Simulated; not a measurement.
# MgO (Periclase, Fm-3m): modes against biaxial strain in the (001) plane

Wanted: the shifts of the zone-centre modes of MgO (Periclase, Fm-3m) with strain.

Calculated with an electronic-structure code; DFT LDA, scalar-relativistic, plane waves, PAW; PAW set soft_1.

The database entry behind the starting cell differs from later determinations by our own check (about 0.1 % long), so it need not match the best structure at ambient conditions.

## (1) Set-up

It takes space group Fm-3m (No. 225, cubic). The conventional cell has a = 4.217 Å, b = 4.217 Å, c = 4.217 Å, α = 90.00°, β = 90.00°, γ = 90.00°. Nearest to O lie 6 Mg at 2.11 Å. Mg has 6 O at 2.11 Å nearest. Farther neighbours and most contacts between anions are not listed.

## (2) Bringing the structure to rest

Harmonic phonons are second derivatives at a point where the forces vanish, and they are wanted at zero stress, so atoms and cell are relaxed first.

input.yaml

```yaml
crystal:
  lattice:
    - [0.0, 2.1085, 2.1085]
    - [2.1085, 0.0, 2.1085]
    - [2.1085, 2.1085, 0.0]
  atoms:
    - { symbol: O, position: [0.5, 0.5, 0.5] }
    - { symbol: Mg, position: [0.0, 0.0, 0.0] }
kpoints:
  mp_grid: { grid: [10, 10, 10] }
hamiltonian:
  xc: lda
  pseudopotentials: { kind: paw, paw: { folder: soft_1 }, xc_functional: pbe }
scf:
  occupations: { method: gaussian, width: 0.02 }
output:
  forces: true
  stress: true
  eigenvalues: true
  write_density: true
  write_potential: true
  elf: true
  volumetric_format: npy
relax:
  adjacent_minimum: "off"
  f_tol: 0.005
  max_steps: 80
  cell: { stress_tol: 0.05 }
```

Run with:

```sh
$ dft run input.yaml --threads 4 --pin off --max-ram 10240MiB --backend cpu --events-out ev --progress --plain --runs-dir out
```

Numbers of over 12 decimals in the logs are rounded to 6 here.

Output:

```text
Engine: dft, aarch64-unknown-linux-gnu
Pseudopotentials: kind: paw
Pseudopotential: O, paw, valence charge 6, recommended cutoff 420 eV (normal), soft_1/O.paw
Pseudopotential: Mg, paw, valence charge 10, recommended cutoff 420 eV (normal), soft_1/Mg.paw
Functional definition: SPW92
  exchange = slater_x
  correlation = pw_c
Crystal: 2 atoms, lattice volume = 18.748 Å³
Basis set: ecut = 420 eV, 339 PW (Γ)
Bands: 12, of which v1, the nominal top of the filled ones, is band 8 counted from 1 (7 counted from 0)
Symmetry: 48 space group operations
Space group: Fm-3m (ITA 225), of the structure as read, at distance tolerance 2.7e-5 Å
k-points: 47 of 1000
Non-local potential: O, projectors of the file, l = 0: 2, l = 1: 2, l = 2: 1
Non-local potential: Mg, projectors of the file, l = 0: 3, l = 1: 2, l = 2: 1
PAW form: soft (Blöchl's): semilocal exchange-correlation on the pseudo side does not see the compensation charge
PAW frozen core: O, regenerated for the run's functional, and the local potential with it (the file was generated under x = pbe(κ = 0.804, μ = 0.219515), c = pbe(β = 0.066725))
PAW frozen core: Mg, regenerated for the run's functional, and the local potential with it (the file was generated under x = pbe(κ = 0.804, μ = 0.219515), c = pbe(β = 0.066725))
PAW one-centre angular grid: O, 110 points (default); XC on 64 Gauss nodes
PAW one-centre angular grid: Mg, 110 points (default); XC on 64 Gauss nodes
Initial density: superposition of atomic densities (chi_scale 0.1, normalization cell, long waves kept (reshape's long-wave potential 0.00 eV rms))
Initial wavefunctions: pseudopotential atomic-orbital guess
Functional: x = slater, c = lda
SCF iter   1: F=—  HF=-2460.095724 eV  |F-HF|=—  |Δ(HF+E_count)|=         —  Δρ=6.83e-2  dr2=4.50e-1  ethr=3.10e-3  ⟨swp⟩=6.0  Hψ=3452  notcnv=0
preconditioner: auto → none  [insulator: Δε(μ)=4.373 eV  Ē_g=18.047 eV  σ=0.020 eV  W_gap=1.00  n_scr=8 (ndim 8)  ℏωp=24.3 eV  f_vac=0.000  D(μ)=0.00/eV (n_scr^D=0)  ε∞_Penn≈2.8]
SCF iter   2: F=—  HF=-2460.027240 eV  |F-HF|=—  |Δ(HF+E_count)|=   6.85e-2  Δρ=2.59e-2  dr2=7.32e-2  ethr=2.81e-3  ⟨swp⟩=2.1  Hψ=1149  notcnv=0
SCF iter   3: F=—  HF=-2460.045714 eV  |F-HF|=—  |Δ(HF+E_count)|=   1.85e-2  Δρ=4.15e-3  dr2=2.09e-3  ethr=4.58e-4  ⟨swp⟩=2.6  Hψ=1007  notcnv=0
SCF iter   4: F=—  HF=-2460.047074 eV  |F-HF|=—  |Δ(HF+E_count)|=   1.36e-3  Δρ=2.75e-4  dr2=9.85e-6  ethr=1.31e-5  ⟨swp⟩=2.0  Hψ=1128  notcnv=0
SCF iter   5: F=—  HF=-2460.047073 eV  |F-HF|=—  |Δ(HF+E_count)|=   7.10e-7  Δρ=1.18e-4  dr2=1.15e-6  ethr=6.16e-8  ⟨swp⟩=2.0  Hψ=938  notcnv=0
SCF iter   6: F=-2460.047072 eV  HF=-2460.047072 eV  |F-HF|=1.91e-8  |Δ(HF+E_count)|=   7.16e-7  Δρ=1.20e-5  dr2=8.12e-9  ethr=6.25e-10  ⟨swp⟩=5.9  Hψ=3329  notcnv=0
SCF 1 converged in 6 iterations: F = -2460.047072 eV  dr2 = 8.12e-9
  greatest PAW one-centre occupation: 1.000 electrons in one spin orbital (limit 2), on the Mg atom at site 1 (counted from 0), in its partial waves of l = 1
relax step   1: F+E_penalty+E_count = -2460.04707235 eV  Δ(F+E_penalty+E_count) = +0.000e0 eV  max|allowed force component| = 1.133e-29 eV/Å  Δτ_max = 0.0000 Å  P = -6.397 GPa  Ω = 18.748 Å³  (6 SCF iters, dr2 threshold 1.00e-7 eV, accepted)
Crystal: 2 atoms, lattice volume = 18.430 Å³
Initial density: handed on by an earlier stage of this run
Initial wavefunctions: those handed on with the density
iter 1 solved again at ethr=3.14e-6 eV; its pass at ethr=3.10e-3 eV (dr2=5.02e-4 eV) is discarded
SCF iter   1: F=—  HF=-2460.058360 eV  |F-HF|=—  |Δ(HF+E_count)|=         —  Δρ=1.94e-3  dr2=4.92e-4  ethr=3.14e-6  ⟨swp⟩=2.1  Hψ=4044  notcnv=0
preconditioner: auto → none  [insulator: Δε(μ)=4.807 eV  Ē_g=18.397 eV  σ=0.020 eV  W_gap=1.00  n_scr=8 (ndim 8)  ℏωp=24.5 eV  f_vac=0.000  D(μ)=0.00/eV (n_scr^D=0)  ε∞_Penn≈2.8]
SCF iter   2: F=—  HF=-2460.058227 eV  |F-HF|=—  |Δ(HF+E_count)|=   1.33e-4  Δρ=6.11e-4  dr2=4.95e-5  ethr=3.07e-6  ⟨swp⟩=2.4  Hψ=734  notcnv=0
SCF iter   3: F=—  HF=-2460.058216 eV  |F-HF|=—  |Δ(HF+E_count)|=   1.16e-5  Δρ=1.02e-4  dr2=9.95e-7  ethr=3.09e-7  ⟨swp⟩=2.1  Hψ=685  notcnv=0
iter 4 did not close the SCF: its close was put off for the readings that it lacked (scf_convergence_deferred on its scf_iter line)
SCF iter   4: F=-2460.058215 eV  HF=-2460.058215 eV  |F-HF|=1.96e-8  |Δ(HF+E_count)|=   4.45e-8  Δρ=1.24e-5  dr2=1.76e-8  ethr=6.22e-9  ⟨swp⟩=2.1  Hψ=927  notcnv=0
iter 5 did not close the SCF: its close was put off for the readings that it lacked (scf_convergence_deferred on its scf_iter line)
SCF iter   5: F=-2460.058215 eV  HF=-2460.058215 eV  |F-HF|=2.23e-10  |Δ(HF+E_count)|=   9.03e-9  Δρ=1.94e-6  dr2=5.08e-10  ethr=1.10e-10  ⟨swp⟩=2.3  Hψ=935  notcnv=0
SCF iter   6: F=-2460.058215 eV  HF=-2460.058215 eV  |F-HF|=2.46e-11  |Δ(HF+E_count)|=  5.68e-11  Δρ=4.70e-7  dr2=1.28e-11  ethr=3.17e-12  ⟨swp⟩=4.3  Hψ=2786  notcnv=0
SCF 2 converged in 6 iterations: F = -2460.058215 eV  dr2 = 1.28e-11
relax step   2: F+E_penalty+E_count = -2460.05821546 eV  Δ(F+E_penalty+E_count) = -1.114e-2 eV  max|allowed force component| = 7.059e-30 eV/Å  Δτ_max = 0.0000 Å  P = -3.723 GPa  Ω = 18.430 Å³  energy of the carried Pulay correction = +1.066e-3 eV  (6 SCF iters, dr2 threshold 2.00e-7 eV, accepted)
Crystal: 2 atoms, lattice volume = 18.005 Å³
iter 1 solved again at ethr=5.83e-6 eV; its pass at ethr=3.10e-3 eV (dr2=9.32e-4 eV) is discarded
SCF iter   1: F=—  HF=-2460.064715 eV  |F-HF|=—  |Δ(HF+E_count)|=         —  Δρ=2.76e-3  dr2=9.83e-4  ethr=5.83e-6  ⟨swp⟩=1.0  Hψ=4141  notcnv=0
preconditioner: auto → none  [insulator: Δε(μ)=5.047 eV  Ē_g=18.672 eV  σ=0.020 eV  W_gap=1.00  n_scr=8 (ndim 8)  ℏωp=24.8 eV  f_vac=0.000  D(μ)=0.00/eV (n_scr^D=0)  ε∞_Penn≈2.8]
SCF iter   2: F=—  HF=-2460.064438 eV  |F-HF|=—  |Δ(HF+E_count)|=   2.77e-4  Δρ=8.50e-4  dr2=9.59e-5  ethr=5.83e-6  ⟨swp⟩=2.4  Hψ=819  notcnv=0
SCF iter   3: F=—  HF=-2460.064415 eV  |F-HF|=—  |Δ(HF+E_count)|=   2.32e-5  Δρ=1.49e-4  dr2=1.96e-6  ethr=6.00e-7  ⟨swp⟩=2.1  Hψ=699  notcnv=0
iter 4 did not close the SCF: its close was put off for the readings that it lacked (scf_convergence_deferred on its scf_iter line)
SCF iter   4: F=-2460.064415 eV  HF=-2460.064415 eV  |F-HF|=1.25e-8  |Δ(HF+E_count)|=   1.47e-7  Δρ=9.54e-6  dr2=1.23e-8  ethr=1.22e-8  ⟨swp⟩=1.4  Hψ=637  notcnv=0
iter 5 did not close the SCF: its close was put off for the readings that it lacked (scf_convergence_deferred on its scf_iter line)
SCF iter   5: F=-2460.064415 eV  HF=-2460.064415 eV  |F-HF|=6.41e-11  |Δ(HF+E_count)|=   2.66e-9  Δρ=2.50e-6  dr2=4.46e-10  ethr=7.69e-11  ⟨swp⟩=2.0  Hψ=931  notcnv=0
SCF iter   6: F=-2460.064415 eV  HF=-2460.064415 eV  |F-HF|=4.55e-13  |Δ(HF+E_count)|=  9.41e-11  Δρ=3.27e-7  dr2=7.50e-12  ethr=2.79e-12  ⟨swp⟩=4.9  Hψ=2574  notcnv=0
SCF 3 converged in 6 iterations: F = -2460.064415 eV  dr2 = 7.50e-12
relax step   3: F+E_penalty+E_count = -2460.06441515 eV  Δ(F+E_penalty+E_count) = -6.200e-3 eV  max|allowed force component| = 3.438e-29 eV/Å  Δτ_max = 0.0000 Å  P = +0.220 GPa  Ω = 18.005 Å³  energy of the carried Pulay correction = +2.521e-3 eV  (6 SCF iters, dr2 threshold 2.00e-7 eV, accepted)
[...]
relax step   4: F+E_penalty+E_count = -2460.06435029 eV  Δ(F+E_penalty+E_count) = +6.486e-5 eV  max|allowed force component| = 5.091e-30 eV/Å  Δτ_max = 0.0000 Å  P = -0.007 GPa  Ω = 18.028 Å³  energy of the carried Pulay correction = +2.440e-3 eV  (6 SCF iters, dr2 threshold 1.21e-7 eV, accepted)
[...]
relax step   5: F+E_penalty+E_count = -2460.06240339 eV  Δ(F+E_penalty+E_count) = +1.947e-3 eV  max|allowed force component| = 5.033e-30 eV/Å  Δτ_max = 0.0000 Å  P = -0.213 GPa  Ω = 18.028 Å³  stress off target by 2.13e-1 GPa  SCF on the basis re-selected at this cell (its energy is not comparable with the rows above)  (6 SCF iters)
[...]
relax step   6: F+E_penalty+E_count = -2460.06249132 eV  Δ(F+E_penalty+E_count) = -8.792e-5 eV  max|allowed force component| = 2.238e-29 eV/Å  Δτ_max = 0.0000 Å  P = -0.001 GPa  Ω = 18.006 Å³  energy of the carried Pulay correction = +7.328e-5 eV  (6 SCF iters, dr2 threshold 1.14e-7 eV, accepted)
iter 1 solved again at ethr=1.17e-7 eV; its pass at ethr=3.10e-3 eV (dr2=1.87e-5 eV) is discarded
SCF iter   1: F=—  HF=-2460.062277 eV  |F-HF|=—  |Δ(HF+E_count)|=         —  Δρ=3.00e-5  dr2=2.32e-8  ethr=1.17e-7  ⟨swp⟩=3.2  Hψ=5129  notcnv=0
preconditioner: auto → none  [insulator: Δε(μ)=5.029 eV  Ē_g=18.656 eV  σ=0.020 eV  W_gap=1.00  n_scr=8 (ndim 8)  ℏωp=24.8 eV  f_vac=0.000  D(μ)=0.00/eV (n_scr^D=0)  ε∞_Penn≈2.8]
SCF iter   2: F=—  HF=-2460.062277 eV  |F-HF|=—  |Δ(HF+E_count)|=   5.63e-7  Δρ=1.34e-5  dr2=3.89e-9  ethr=1.45e-10  ⟨swp⟩=2.1  Hψ=848  notcnv=0
SCF iter   3: F=—  HF=-2460.062277 eV  |F-HF|=—  |Δ(HF+E_count)|=   1.21e-9  Δρ=2.12e-6  dr2=9.38e-11  ethr=2.43e-11  ⟨swp⟩=1.1  Hψ=577  notcnv=0
iter 4 did not close the SCF: its close was put off for the readings that it lacked (scf_convergence_deferred on its scf_iter line)
SCF iter   4: F=-2460.062277 eV  HF=-2460.062277 eV  |F-HF|=0.00e0  |Δ(HF+E_count)|=  4.41e-11  Δρ=1.01e-7  dr2=7.25e-13  ethr=1.00e-12  ⟨swp⟩=1.7  Hψ=660  notcnv=0
iter 5 did not close the SCF: its close was put off for the readings that it lacked (scf_convergence_deferred on its scf_iter line)
SCF iter   5: F=-2460.062277 eV  HF=-2460.062277 eV  |F-HF|=0.00e0  |Δ(HF+E_count)|=  1.36e-12  Δρ=1.29e-8  dr2=1.41e-14  ethr=1.00e-12  ⟨swp⟩=1.0  Hψ=564  notcnv=0
iter 6 did not close the SCF: its close was put off for the readings that it lacked (scf_convergence_deferred on its scf_iter line)
SCF iter   6: F=-2460.062277 eV  HF=-2460.062277 eV  |F-HF|=4.55e-13  |Δ(HF+E_count)|=  4.55e-13  Δρ=1.30e-9  dr2=1.40e-16  ethr=1.00e-12  ⟨swp⟩=1.0  Hψ=564  notcnv=0
iter 7 did not close the SCF: its close was put off for the readings that it lacked (scf_convergence_deferred on its scf_iter line)
SCF iter   7: F=-2460.062277 eV  HF=-2460.062277 eV  |F-HF|=0.00e0  |Δ(HF+E_count)|=    0.00e0  Δρ=7.51e-10  dr2=4.35e-17  ethr=1.00e-12  ⟨swp⟩=1.0  Hψ=564  notcnv=0
SCF iter   8: F=-2460.062277 eV  HF=-2460.062277 eV  |F-HF|=4.55e-13  |Δ(HF+E_count)|=  4.55e-13  Δρ=4.32e-11  dr2=1.53e-19  ethr=1.00e-12  ⟨swp⟩=2.2  Hψ=1598  notcnv=0
SCF 7 converged in 8 iterations: F = -2460.062277 eV  dr2 = 1.53e-19
relax step   7: F+E_penalty+E_count = -2460.06227658 eV  Δ(F+E_penalty+E_count) = +2.147e-4 eV  max|allowed force component| = 5.358e-30 eV/Å  Δτ_max = 0.0000 Å  P = -0.007 GPa  Ω = 18.006 Å³  stress off target by 7.20e-3 GPa  SCF on the basis re-selected at this cell (its energy is not comparable with the rows above)  (8 SCF iters)
basis re-selected at this cell: Δ(F+E_penalty+E_count) = +2.147e-4 eV, ΔP = -0.006 GPa vs the last step (what re-selecting the basis moved, of the pressure what is left beyond the Pulay correction that the steps carried, after the strain that the cell walked since its last selection, with what the two solves' SCF thresholds leave and, on support functions, any second-order correction that the steps lacked; it is no m [...]
SCF converged after 8 iterations
Free energy (F): -2460.062277 eV
Harris-Foulkes:  -2460.062277 eV  (|F-HF|=4.55e-13)
Internal energy: -2460.062277 eV  (E = F + TS)
E sigma→0 (E₀):  -2460.062277 eV
Fermi energy:    10.659776 eV
--- Per-component energies (eV) ---
  E_band       = -289.090937
  E_kinetic    = 243.463096
  E_local      = -1668.322486  (includes V_loc(G=0)·N_el)
  E_nonlocal   = 249.449615
  E_hartree    = 551.046925
  E_xc         = -99.496515
  E_vxc        = -128.369697  (∫ρ·V_xc dr)
  E_paw        = -431.150851  (= ΣΔE_a)
  E_vpaw       = -87.406146  (= ΣTr[D̂ρ^β])
  E_aug_tail   = 0.000831  (compensation charges beyond the density's cutoff)
  E_ewald      = -1305.300292
  E_core_change = 0.247401  (= ΣΔE_core)
  E_smearing   = -0.000000  (= −TS)
  E_closure    = -0.000000  (closes the sum)
  Σ components = -2460.062277   (vs F -2460.062277, Δ=0.00e0)
--- Forces (eV/Å), atoms counted from 1 ---
  atom   1  O     -0.00000000    -0.00000000    -0.00000000
  atom   2  Mg     0.00000000     0.00000000     0.00000000
  max |Σ_I F_I| component: 1.03e-29 eV/Å
--- Stress (GPa, compression-positive) ---
       -0.007198      -0.000000      -0.000000
       -0.000000      -0.007198      -0.000000
       -0.000000      -0.000000      -0.007198
  P = ⅓ Tr σ = -0.0072 GPa (-0.072 kbar)
--- Band table (eV; the first three rows and the last of 47) ---
  k-point 0: bands = [... 4 lower, -9.0479, 8.1453, 8.1453, 8.1453, 13.1742, 23.8869, 23.8869, 23.8869]
  k-point 1: bands = [... 4 lower, -8.9265, 7.4816, 8.0728, 8.0728, 13.7921, 22.6480, 24.1372, 24.1372]
  k-point 2: bands = [... 4 lower, -8.5919, 6.1105, 7.8887, 7.8887, 14.9617, 21.1649, 24.6572, 24.6572]
  k-point 46: bands = [... 4 lower, -7.2504, 4.6484, 5.4873, 6.3182, 19.1502, 20.1435, 20.4370, 24.3011]
--- Relaxed structure (5 steps of the walk, 5 accepted, 2 SCFs on fresh bases) ---
  F+E_penalty+E_count = -2460.06227658 eV   max|allowed force component| = 5.358e-30 eV/Å   (the final SCF, on the basis selected at the relaxed cell)
  cell:  # Å, volume = 18.0062 Å³
    - [0, 2.080323, 2.080323]
    - [2.080323, 0, 2.080323]
    - [2.080323, 2.080323, 0]
  atoms:
    - { symbol: O, position: [0.5, 0.500000, 0.5] }
    - { symbol: Mg, position: [0, 0, 0] }
```

Run time: 1.8 s. Hardware: 4 threads of Arm Neoverse V2, shared host; peak memory 0.23 GiB.

Relaxation path:

| step | energy less that of the first step (eV) | largest force component (eV/Å) | pressure (GPa) | volume (Å³) |
| --- | --- | --- | --- | --- |
| 1 | 0.0000 | 0.0000 | -6.40 | 18.75 |
| 2 | -0.0111 | 0.0000 | -3.72 | 18.43 |
| 3 | -0.0173 | 0.0000 | 0.22 | 18.00 |
| 4 | -0.0173 | 0.0000 | -0.01 | 18.03 |
| 5* | -0.0153 | 0.0000 | -0.21 | 18.03 |
| 6 | -0.0154 | 0.0000 | 0.00 | 18.01 |
| 7* | -0.0152 | 0.0000 | -0.01 | 18.01 |

Relaxation steps marked * repeat the geometry before them on a plane-wave basis chosen anew for their cell, so energy and pressure can jump there.

Forces are held to the 48 operations that the run works with; a distortion that breaks them can't arise in this run.

| conventional cell, symmetrised | before | after | change |
| --- | --- | --- | --- |
| a (Å) | 4.217 | 4.161 | -1.3 % |
| b (Å) | 4.217 | 4.161 | -1.3 % |
| c (Å) | 4.217 | 4.161 | -1.3 % |
| volume (Å³/atom) | 9.37 | 9.00 | -4.0 % |

Final coordinates:

```cif
data_structure
_symmetry_space_group_name_H-M 'P 1'
_symmetry_Int_Tables_number 1
_cell_length_a 2.9420
_cell_length_b 2.9420
_cell_length_c 2.9420
_cell_angle_alpha 60.000
_cell_angle_beta 60.000
_cell_angle_gamma 60.000
_cell_volume 18.01
loop_
_atom_site_label
_atom_site_type_symbol
_atom_site_fract_x
_atom_site_fract_y
_atom_site_fract_z
_atom_site_occupancy
O1 O 0.50000 0.50000 0.50000 1
Mg2 Mg 0.00000 0.00000 0.00000 1
```

Numbers from this step:

```yaml
pressure: -0.007198 GPa
gap_on_the_k_mesh: 5.029 eV
volume_per_atom: 9.003 Å³
```

Valence density in the ac plane of the conventional cell at fractional y = 0.000, with atoms of O and Mg within 0.2 Å of it. It is the smooth field of the valence electrons, not physical close to the nuclei.

Ten steps, logarithmic in the rise over the least value, from '_' (0 e/Å³) to '@' (26 e/Å³), each cell a mean:
```
@@##--..::==**##++--....++%%
**==____..--==++==::..__::++
..________..::::::..______..
....________....________....
==--..______----::____..::--
**++--..__==##%%**::__::==++
##**==....**@@@@%%--..::++##
##++--....++%%@@##--..::==**
++==::..__::++**==____..--==
::::..______....________..::
..________........________..
--::____..::--==--..______--
%%**::__::==++**++--..__==##
@@%%--..::++####**==....**@@
```
Columns run along a (4.2 Å), rows up along c (4.2 Å), edges of the conventional cell, whose origin can differ from the input's. Atoms in or near the plane, at fractional coordinates: O at (0.50, 0.00), O at (0.00, 0.50), Mg at (0.00, 0.00), Mg at (0.50, 0.50).

ELF in the ac plane of the conventional cell at fractional y = 0.000, with atoms of O and Mg within 0.2 Å of it. It is the smooth field of the valence electrons, not physical close to the nuclei.

Ten even steps from '0' (0.06) to '9' (0.80), each cell a mean:
```
23128976995022
21016999984002
10003688751000
65310122210145
99730011001589
89950132202799
48961221212896
69950222312897
99840022101699
87510001000368
22101456531012
10015899973001
22027998995013
12128964896122
```
Columns run along a (4.2 Å), rows up along c (4.2 Å), edges of the conventional cell, whose origin can differ from the input's. Atoms in or near the plane, at fractional coordinates: O at (0.50, 0.00), O at (0.00, 0.50), Mg at (0.00, 0.00), Mg at (0.50, 0.50).

Electrostatic potential energy in the ac plane of the conventional cell at fractional y = 0.000, with atoms of O and Mg within 0.2 Å of it. With pseudopotentials it is smooth inside the atoms' cores, unlike the true potential.

Ten even steps from '_' (-76 eV) to '@' (11 eV), each cell a mean:
```
__::**@@@@##++==++%%@@%%==__
==**%%@@@@@@##**##@@@@@@##==
%%%%@@@@@@@@@@@@@@@@@@@@@@%%
@@@@@@@@@@@@@@@@@@@@@@@@@@@@
%%@@@@@@@@%%****##@@@@@@@@%%
++**@@@@%%**::..--##@@@@##++
==++%%@@%%==____..**@@@@**==
==++%%@@%%==____::**@@@@##++
**##@@@@@@##====**%%@@@@@@##
@@@@@@@@@@@@%%%%%%@@@@@@@@@@
@@@@@@@@@@@@@@@@@@@@@@@@@@@@
**##@@@@@@@@%%%%@@@@@@@@%%**
..--##@@@@##++++**@@@@%%**::
__..**@@@@**====++%%@@%%==__
```
Columns run along a (4.2 Å; values clipped at the 3rd and 97th percentile), rows up along c (4.2 Å), edges of the conventional cell, whose origin can differ from the input's. Atoms in or near the plane, at fractional coordinates: O at (0.50, 0.00), O at (0.00, 0.50), Mg at (0.00, 0.00), Mg at (0.50, 0.50).

In this step the volume went from 9.37 to 9.00 Å³/atom.

## (3) Tight relaxation

Phonons need small forces and stress, so the relaxation is finished with tight tolerances on 12×12×12 k points.

input.yaml

```yaml
crystal:
  lattice:
    - [0.0, 2.0803230023, 2.0803230023]
    - [2.0803230023, 0.0, 2.0803230023]
    - [2.0803230023, 2.0803230023, 0.0]
  atoms:
    - { symbol: O, position: [0.5, 0.5, 0.5] }
    - { symbol: Mg, position: [0.0, 0.0, 0.0] }
kpoints:
  mp_grid: { grid: [12, 12, 12] }
hamiltonian:
  xc: lda
  pseudopotentials: { kind: paw, paw: { folder: soft_1 }, xc_functional: pbe }
scf:
  occupations: { method: fixed }
output:
  forces: true
  stress: true
  eigenvalues: true
relax:
  adjacent_minimum: "off"
  f_tol: 0.001
  max_steps: 60
  cell: { stress_tol: 0.01 }
```

Output:

```text
[...]
Crystal: 2 atoms, lattice volume = 18.006 Å³
Basis set: ecut = 420 eV, 339 PW (Γ)
Bands: 12, of which v1, the nominal top of the filled ones, is band 8 counted from 1 (7 counted from 0)
Symmetry: 48 space group operations
[...]
k-points: 72 of 1728
[...]
k-point 71: bands = [... 4 lower, -7.2430, 5.0450, 5.0450, 6.2762, 19.8489, 19.8489, 20.4674, 23.8944]
--- Relaxed structure (1 steps of the walk, 1 accepted, 1 SCFs on fresh bases) ---
[...]
cell:  # Å, volume = 18.0062 Å³
    - [0.0, 2.0803230023, 2.0803230023]
    - [2.0803230023, 0.0, 2.0803230023]
    - [2.0803230023, 2.0803230023, 0.0]
  atoms:
    - { symbol: O, position: [0.5, 0.5, 0.5] }
    - { symbol: Mg, position: [0.0, 0.0, 0.0] }
[key lines of the parts left out:]
SCF converged after 5 iterations
Free energy (F): -2460.062319 eV
Fermi energy:    8.145263 eV
P = ⅓ Tr σ = -0.0095 GPa (-0.095 kbar)
```

Wall time 0.64 s (4 threads); peak memory 0.23 GiB.

Little changed from the start: no atom moved by 0.005 Å and no cell edge by 0.1 %.

Numbers from this step:

```
pressure : -0.009545 GPa
```

The forces vanish by symmetry and the pressure is -0.010 GPa, within the tolerances set. The cell now holds 9.00 Å³/atom.

[end of part 1 of 3]

[Logs are printed without paths, hosts, clocks, repeated set-up lines and the standing remarks that a program may print on its own settings, such as how far it seeks lower states.]

[Hosts, paths, dates, database ids (printed as entryN), source tags and the programs' standing remarks are cut or masked in the printed files.]
